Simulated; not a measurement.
## MoPRu (Pnma): electron–phonon coupling and resistivity

Question: is the lattice of MoPRu (Pnma) stable, and if so, what are its coupling constant and resistivity?

Main program and level: unnamed code; DFT PBEsol, scalar-relativistic, plane waves, PAW; PAW set soft_1.

## (1) The starting structure

It takes space group Pnma (No. 62, orthorhombic). Conventional cell: a = 6.035 Å, b = 3.853 Å, c = 6.944 Å, α = 90.00°, β = 90.00°, γ = 90.00°. Mo has 5 P at 2.44 to 2.76 Å nearest. P has 4 Ru at 2.29 to 2.40 Å and 5 Mo at 2.44 to 2.76 Å nearest. Nearest to Ru lie 4 P at 2.29 to 2.40 Å. Farther neighbours are not listed.

## (2) Relaxing cell and atoms

The structure is brought to rest under this functional.

input.yaml

```yaml
crystal:
  lattice:
    - [6.03503, 0.0, 0.0]
    - [0.0, 3.85311, 0.0]
    - [0.0, 0.0, 6.94355]
  atoms:
    - { symbol: Mo, position: [0.0262, 0.25, 0.8295] }
    - { symbol: Mo, position: [0.4738, 0.75, 0.3295] }
    - { symbol: Mo, position: [0.5262, 0.25, 0.6705] }
    - { symbol: Mo, position: [0.9738, 0.75, 0.1705] }
    - { symbol: P, position: [0.7567, 0.25, 0.3823] }
    - { symbol: P, position: [0.7433, 0.75, 0.8823] }
    - { symbol: P, position: [0.2567, 0.25, 0.1177] }
    - { symbol: P, position: [0.2433, 0.75, 0.6177] }
    - { symbol: Ru, position: [0.1418, 0.25, 0.4325] }
    - { symbol: Ru, position: [0.3582, 0.75, 0.9325] }
    - { symbol: Ru, position: [0.6418, 0.25, 0.0675] }
    - { symbol: Ru, position: [0.8582, 0.75, 0.5675] }
kpoints:
  mp_grid: { grid: [4, 6, 4] }
hamiltonian:
  xc: pbesol
  pseudopotentials: { kind: paw, paw: { folder: soft_1 }, xc_functional: pbe }
scf:
  occupations: { method: gaussian, width: 0.1 }
output:
  forces: true
  stress: true
  eigenvalues: true
relax:
  adjacent_minimum: "off"
  f_tol: 0.005
  max_steps: 80
  cell: { stress_tol: 0.05 }
```

Run with:

```bash
dft run input.yaml --threads 16 --pin off --max-ram 92160MiB --backend cuda --events-out ev --progress --plain --runs-dir out --max-vram 78GiB
```

Numbers of over 12 decimals in the logs are rounded to 6 here.

Log:

```text
Engine: dft, aarch64-unknown-linux-gnu
Pseudopotentials: kind: paw
Pseudopotential: Mo, paw, valence charge 14, recommended cutoff 420 eV (normal), soft_1/Mo.paw
Pseudopotential: P, paw, valence charge 5, recommended cutoff 420 eV (normal), soft_1/P.paw
Pseudopotential: Ru, paw, valence charge 16, recommended cutoff 420 eV (normal), soft_1/Ru.paw
Functional definition: PBEsol
  exchange = pbesol_x
  correlation = pbesol_c
concurrent solve slots: 12 of 16 are kept, ahead of what memory takes: no pass of the eigensolver takes more rounds on 12
[...]
Crystal: 12 atoms, lattice volume = 161.463 Å³
Basis set: ecut = 420 eV, 3171 PW (Γ), exchange–correlation on 90×54×96 points (8 copies of the dense FFT grid, shifted against one another)
Bands: 84, of which v1, the nominal top of the filled ones, is band 70 counted from 1 (69 counted from 0)
Symmetry: 8 space group operations
Space group: Pnma (ITA 62), of the structure as read, at distance tolerance 5.4e-5 Å
k-points: 36 of 96
Non-local potential: Mo, projectors of the file, l = 0: 3, l = 1: 2, l = 2: 2, l = 3: 1
Non-local potential: P, projectors of the file, l = 0: 2, l = 1: 2, l = 2: 1
Non-local potential: Ru, projectors of the file, l = 0: 3, l = 1: 2, l = 2: 2, l = 3: 1
PAW form: soft (Blöchl's): semilocal exchange-correlation on the pseudo side does not see the compensation charge
PAW frozen core: Mo, regenerated for the run's functional, and the local potential with it (the file was generated under x = pbe(κ = 0.804, μ = 0.219515), c = pbe(β = 0.066725))
PAW frozen core: P, regenerated for the run's functional, and the local potential with it (the file was generated under x = pbe(κ = 0.804, μ = 0.219515), c = pbe(β = 0.066725))
PAW frozen core: Ru, regenerated for the run's functional, and the local potential with it (the file was generated under x = pbe(κ = 0.804, μ = 0.219515), c = pbe(β = 0.066725))
PAW one-centre angular grid: Mo, 590 points (default); XC on 64 Gauss nodes
PAW one-centre angular grid: P, 110 points (default); XC on 64 Gauss nodes
PAW one-centre angular grid: Ru, 590 points (default); XC on 64 Gauss nodes
Initial density: superposition of atomic densities (chi_scale 0.1, normalization cell, long waves kept (reshape's long-wave potential 0.00 eV rms))
Initial wavefunctions: pseudopotential atomic-orbital guess
[...]
Functional: x = pbesol(κ = 0.804, μ = 0.123457), c = pbesol(β = 0.046)
SCF iter   1: F=—  HF=-45830.418780 eV  |F-HF|=—  |Δ(HF+E_count)|=         —  Δρ=1.05e-1  dr2=2.30e1  ethr=3.10e-3  ⟨swp⟩=5.8  Hψ=11271  notcnv=0
preconditioner: auto → Kerker (q_TF=auto, 2.664 Å⁻¹)  [metal: Δε(μ)=0.009 eV  Ē_g=6.878 eV  σ=0.100 eV  W_gap=0.05  n_scr=54 (ndim 8)  ℏωp=25.5 eV  f_vac=0.000  D(μ)=12.19/eV (n_scr^D=138)]
SCF iter   2: F=—  HF=-45824.989712 eV  |F-HF|=—  |Δ(HF+E_count)|=    5.43e0  Δρ=4.98e-2  dr2=5.19e0  ethr=3.10e-3  ⟨swp⟩=3.1  Hψ=5872  notcnv=0  defer=189
[...]
SCF iter   8: F=-45823.612624 eV  HF=-45823.612624 eV  |F-HF|=1.28e-8  |Δ(HF+E_count)|=   8.22e-8  Δρ=2.77e-6  dr2=1.72e-8  ethr=7.14e-11  ⟨swp⟩=11.4  Hψ=12789  notcnv=0
SCF 1 converged in 8 iterations: F = -45823.612624 eV  dr2 = 1.72e-8
  greatest PAW one-centre occupation: 1.000 electrons in one spin orbital (limit 2), on the Ru atom at site 11 (counted from 0), in its partial waves of l = 0
relax step   1: F+E_penalty+E_count = -45823.61262364 eV  Δ(F+E_penalty+E_count) = +0.000e0 eV  max|allowed force component| = 1.522e-1 eV/Å  Δτ_max = 0.0000 Å  P = -4.267 GPa  Ω = 161.463 Å³  (8 SCF iters, dr2 threshold 1.00e-7 eV, accepted)
concurrent solve slots: 12 of 16 are kept, ahead of what memory takes: no pass of the eigensolver takes more rounds on 12
[...]
Crystal: 12 atoms, lattice volume = 157.814 Å³
Basis set: ecut = 420 eV, 3081 PW (Γ), exchange–correlation on 90×54×96 points (8 copies of the dense FFT grid, shifted against one another)
[...]
iter 1 solved again at ethr=2.12e-5 eV; its pass at ethr=3.10e-3 eV (dr2=2.97e-2 eV) is discarded
SCF iter   1: F=—  HF=-45823.646820 eV  |F-HF|=—  |Δ(HF+E_count)|=         —  Δρ=3.48e-3  dr2=2.83e-2  ethr=2.12e-5  ⟨swp⟩=1.0  Hψ=13025  notcnv=0
[...]
SCF 2 converged in 6 iterations: F = -45823.642550 eV  dr2 = 4.71e-9
[...]
SCF 3 converged in 6 iterations: F = -45823.655356 eV  dr2 = 1.76e-9
[...]
SCF 4 converged in 6 iterations: F = -45823.657214 eV  dr2 = 2.88e-9
[...]
SCF 5 converged in 6 iterations: F = -45823.657888 eV  dr2 = 1.44e-10
[...]
SCF 6 converged in 6 iterations: F = -45823.657951 eV  dr2 = 4.21e-11
[...]
SCF 7 converged in 8 iterations: F = -45823.656319 eV  dr2 = 4.66e-16
[...]
SCF converged after 8 iterations
[...]
k-point 1: bands = ["-52.2293", "-52.2288", "-52.1770", "-52.1769", "-40.5114", "-40.5002", "-40.4786", "-40.4665", "-22.4145", "-22.4093", "-22.4039", "-22.4005", "-22.3975", "-22.3960", "-22.3223", "-22.3208", "-22.1702", "-22.1671", "-22.1666", "-22.1650", "-14.8086", "-14.7936", "-14.7371", "-14.7188", "-14.6577", "-14.6446", "-14.5865", "-14.5571", "-14.5448", "-14.5423", "-14.5367", "-14.5258", "7.2009", "8.1 [...]
  k-point 2: bands = ["-52.2290", "-52.2290", "-52.1770", "-52.1770", "-40.5069", "-40.5069", "-40.4714", "-40.4714", "-22.4125", "-22.4125", "-22.4001", "-22.4001", "-22.3983", "-22.3983", "-22.3215", "-22.3215", "-22.1676", "-22.1676", "-22.1669", "-22.1669", "-14.8000", "-14.8000", "-14.7276", "-14.7276", "-14.6524", "-14.6524", "-14.5700", "-14.5700", "-14.5443", "-14.5443", "-14.5329", "-14.5329", "7.6433", "7.6 [...]
  k-point 35: bands = ["-52.2026", "-52.2026", "-52.2026", "-52.2026", "-40.4880", "-40.4880", "-40.4880", "-40.4880", "-22.4410", "-22.4410", "-22.4410", "-22.4410", "-22.3632", "-22.3632", "-22.3632", "-22.3632", "-22.1423", "-22.1423", "-22.1423", "-22.1423", "-14.7496", "-14.7496", "-14.7496", "-14.7496", "-14.6629", "-14.6629", "-14.6629", "-14.6629", "-14.5263", "-14.5263", "-14.5263", "-14.5263", "8.6049", "8. [...]
--- Relaxed structure (6 steps of the walk, 6 accepted, 1 SCFs on fresh bases) ---
  F+E_penalty+E_count = -45823.65631871 eV   max|allowed force component| = 4.363e-3 eV/Å   (the final SCF, on the basis selected at the relaxed cell)
  cell:  # Å, volume = 159.1360 Å³
    - [5.964584, 0.0, 0.0]
    - [0.0, 3.860257, 0.0]
    - [0.0, 0.0, 6.911495]
  atoms:
    - { symbol: Mo, position: [0.024994, 0.250000, 0.829136] }
    - { symbol: Mo, position: [0.475006, 0.750000, 0.329136] }
    - { symbol: Mo, position: [0.524994, 0.250000, 0.670864] }
    - { symbol: Mo, position: [0.975006, 0.750000, 0.170864] }
    - { symbol: P, position: [0.754300, 0.250000, 0.383774] }
    - { symbol: P, position: [0.745700, 0.750000, 0.883774] }
    - { symbol: P, position: [0.254300, 0.250000, 0.116226] }
    - { symbol: P, position: [0.245700, 0.750000, 0.616226] }
    - { symbol: Ru, position: [0.140529, 0.250000, 0.431745] }
    - { symbol: Ru, position: [0.359471, 0.750000, 0.931745] }
    - { symbol: Ru, position: [0.640529, 0.250000, 0.068255] }
    - { symbol: Ru, position: [0.859471, 0.750000, 0.568255] }
```

Run time: 5.5 s. Hardware: 1 × NVIDIA GB200 with 16 threads of Arm Neoverse V2, shared host; peak memory 1.1 GiB; 32 s of CPU time.

The steps of the relaxation:

| step | energy less that of the first step (eV) | largest force component (eV/Å) | pressure (GPa) | volume (Å³) |
| --- | --- | --- | --- | --- |
| 1 | 0.0000 | 0.1522 | -4.27 | 161.46 |
| 2 | -0.0299 | 0.1433 | 2.36 | 157.81 |
| 3 | -0.0427 | 0.0468 | 0.06 | 159.07 |
| 4 | -0.0446 | 0.0621 | 0.07 | 159.14 |
| 5 | -0.0453 | 0.0153 | 0.01 | 159.13 |
| 6 | -0.0453 | 0.0043 | 0.00 | 159.14 |
| 7 | -0.0437 | 0.0044 | -0.01 | 159.14 |

The log counts 1 steps on a newly chosen plane-wave basis, not all of them marked here; energy and pressure can jump at such steps.

The run keeps the 8 symmetry operations that it works with, so distortions that break them were not tested.

| conventional cell, symmetrised | before | after | change |
| --- | --- | --- | --- |
| a (Å) | 6.035 | 5.965 | -1.2 % |
| b (Å) | 3.853 | 3.860 | +0.2 % |
| c (Å) | 6.944 | 6.911 | -0.5 % |
| volume (Å³/atom) | 13.46 | 13.26 | -1.4 % |

The atoms that moved most (Å, as changes of fractional coordinates times the final cell):

| atom | dx | dy | dz | length |
| --- | --- | --- | --- | --- |
| P5 | -0.014 | 0.000 | 0.010 | 0.018 |
| P8 | 0.014 | 0.000 | -0.010 | 0.018 |
| P7 | -0.014 | 0.000 | -0.010 | 0.018 |
| P6 | 0.014 | 0.000 | 0.010 | 0.018 |
| Ru10 | 0.008 | 0.000 | -0.005 | 0.009 |
| Ru11 | -0.008 | 0.000 | 0.005 | 0.009 |
| Ru9 | -0.008 | 0.000 | -0.005 | 0.009 |
| Ru12 | 0.008 | 0.000 | 0.005 | 0.009 |

The relaxed structure:

```cif
data_structure
_symmetry_space_group_name_H-M 'P 1'
_symmetry_Int_Tables_number 1
_cell_length_a 5.9646
_cell_length_b 3.8603
_cell_length_c 6.9115
_cell_angle_alpha 90.000
_cell_angle_beta 90.000
_cell_angle_gamma 90.000
_cell_volume 159.14
loop_
_atom_site_label
_atom_site_type_symbol
_atom_site_fract_x
_atom_site_fract_y
_atom_site_fract_z
_atom_site_occupancy
Mo1 Mo 0.02499 0.25000 0.82914 1
Mo2 Mo 0.47501 0.75000 0.32914 1
Mo3 Mo 0.52499 0.25000 0.67086 1
Mo4 Mo 0.97501 0.75000 0.17086 1
P5 P 0.75430 0.25000 0.38377 1
P6 P 0.74570 0.75000 0.88377 1
P7 P 0.25430 0.25000 0.11623 1
P8 P 0.24570 0.75000 0.61623 1
Ru9 Ru 0.14053 0.25000 0.43174 1
Ru10 Ru 0.35947 0.75000 0.93174 1
Ru11 Ru 0.64053 0.25000 0.06826 1
Ru12 Ru 0.85947 0.75000 0.56826 1
```

Numbers from this step:

* pressure: -0.006564 GPa
* volume per atom: 13.26 Å³/atom
* metallic on mesh: yes
* gap on the k-mesh: 0 eV

The largest force is now 0.0044 eV/Å and the largest stress component 0.023 GPa.

## (3) Tight relaxation

Phonons are second derivatives about the minimum, so the remaining forces must be small: the thresholds are tightened.

input.yaml

```yaml
crystal:
  lattice:
    - [5.9645844151, 0.0, 0.0]
    - [0.0, 3.8602571843, 0.0]
    - [0.0, 0.0, 6.9114948879]
  atoms:
    - { symbol: Mo, position: [0.024994479, 0.25, 0.8291361752] }
    - { symbol: Mo, position: [0.475005521, 0.75, 0.3291361752] }
    - { symbol: Mo, position: [0.524994479, 0.25, 0.6708638248] }
    - { symbol: Mo, position: [0.975005521, 0.75, 0.1708638248] }
    - { symbol: P, position: [0.7542995133, 0.25, 0.3837740119] }
    - { symbol: P, position: [0.7457004867, 0.75, 0.8837740119] }
    - { symbol: P, position: [0.2542995133, 0.25, 0.1162259881] }
    - { symbol: P, position: [0.2457004867, 0.75, 0.6162259881] }
    - { symbol: Ru, position: [0.1405291373, 0.25, 0.4317449242] }
    - { symbol: Ru, position: [0.3594708627, 0.75, 0.9317449242] }
    - { symbol: Ru, position: [0.6405291373, 0.25, 0.0682550758] }
    - { symbol: Ru, position: [0.8594708627, 0.75, 0.5682550758] }
kpoints:
  mp_grid: { grid: [5, 8, 4] }
hamiltonian:
  xc: pbesol
  pseudopotentials: { kind: paw, paw: { folder: soft_1 }, xc_functional: pbe }
scf:
  occupations: { method: methfessel_paxton, width: 0.2 }
output:
  forces: true
  stress: true
  eigenvalues: true
relax:
  adjacent_minimum: "off"
  f_tol: 0.001
  max_steps: 60
  cell: { stress_tol: 0.01 }
```

Log:

```text
[the first part of the log is left out]
SCF 5 converged in 4 iterations: F = -45823.645615 eV  dr2 = 3.11e-8
[...]
SCF 6 converged in 4 iterations: F = -45823.645597 eV  dr2 = 9.84e-10
[...]
SCF 7 converged in 4 iterations: F = -45823.645609 eV  dr2 = 3.57e-10
[...]
SCF 8 converged in 5 iterations: F = -45823.645580 eV  dr2 = 1.07e-12
[...]
SCF converged after 5 iterations
[...]
- { symbol: Mo, position: [0.474472, 0.75, 0.329549] }
    - { symbol: Mo, position: [0.525528, 0.25, 0.670451] }
    - { symbol: Mo, position: [0.974472, 0.75, 0.170451] }
    - { symbol: P, position: [0.754946, 0.25, 0.383341] }
    - { symbol: P, position: [0.745054, 0.75, 0.883341] }
    - { symbol: P, position: [0.254946, 0.25, 0.116659] }
    - { symbol: P, position: [0.245054, 0.75, 0.616659] }
    - { symbol: Ru, position: [0.140864, 0.25, 0.431943] }
    - { symbol: Ru, position: [0.359136, 0.75, 0.931943] }
    - { symbol: Ru, position: [0.640864, 0.25, 0.068057] }
    - { symbol: Ru, position: [0.859136, 0.75, 0.568057] }
```

It took 6.6 s on 1 × NVIDIA GB200 with 16 threads; peak memory 1.2 GiB.

The steps of the relaxation:

| step | energy less that of the first step (eV) | largest force component (eV/Å) | pressure (GPa) | volume (Å³) |
| --- | --- | --- | --- | --- |
| 1 | 0.0000 | 0.0244 | -0.09 | 159.14 |
| 2 | -0.0006 | 0.0226 | 0.04 | 159.05 |
| 3 | -0.0010 | 0.0134 | 0.01 | 159.07 |
| 4 | -0.0010 | 0.0202 | -0.06 | 159.09 |
| 5 | -0.0012 | 0.0023 | 0.03 | 159.06 |
| 6 | -0.0011 | 0.0020 | -0.02 | 159.08 |
| 7 | -0.0011 | 0.0003 | 0.00 | 159.07 |
| 8 | -0.0011 | 0.0003 | 0.00 | 159.07 |

The log counts 1 steps on a newly chosen plane-wave basis, not all of them marked here; energy and pressure can jump at such steps.

| conventional cell, symmetrised | before | after | change |
| --- | --- | --- | --- |
| a (Å) | 5.965 | 5.973 | +0.1 % |
| b (Å) | 3.860 | 3.851 | -0.2 % |
| c (Å) | 6.911 | 6.916 | +0.1 % |
| volume (Å³/atom) | 13.26 | 13.26 | -0.0 % |

This step gave:

```
pressure : 0.001396 GPa
```

The largest force is now 2.9e-4 eV/Å and the largest stress component 0.0051 GPa, small enough for phonons.

[end of part 1 of 3]

[Logs are printed without paths, hosts, clocks, repeated set-up lines and the standing remarks that a program may print on its own settings, such as how far it seeks lower states.]

[Hosts, paths, dates, database ids (printed as entryN), source tags and the programs' standing remarks are cut or masked in the printed files.]
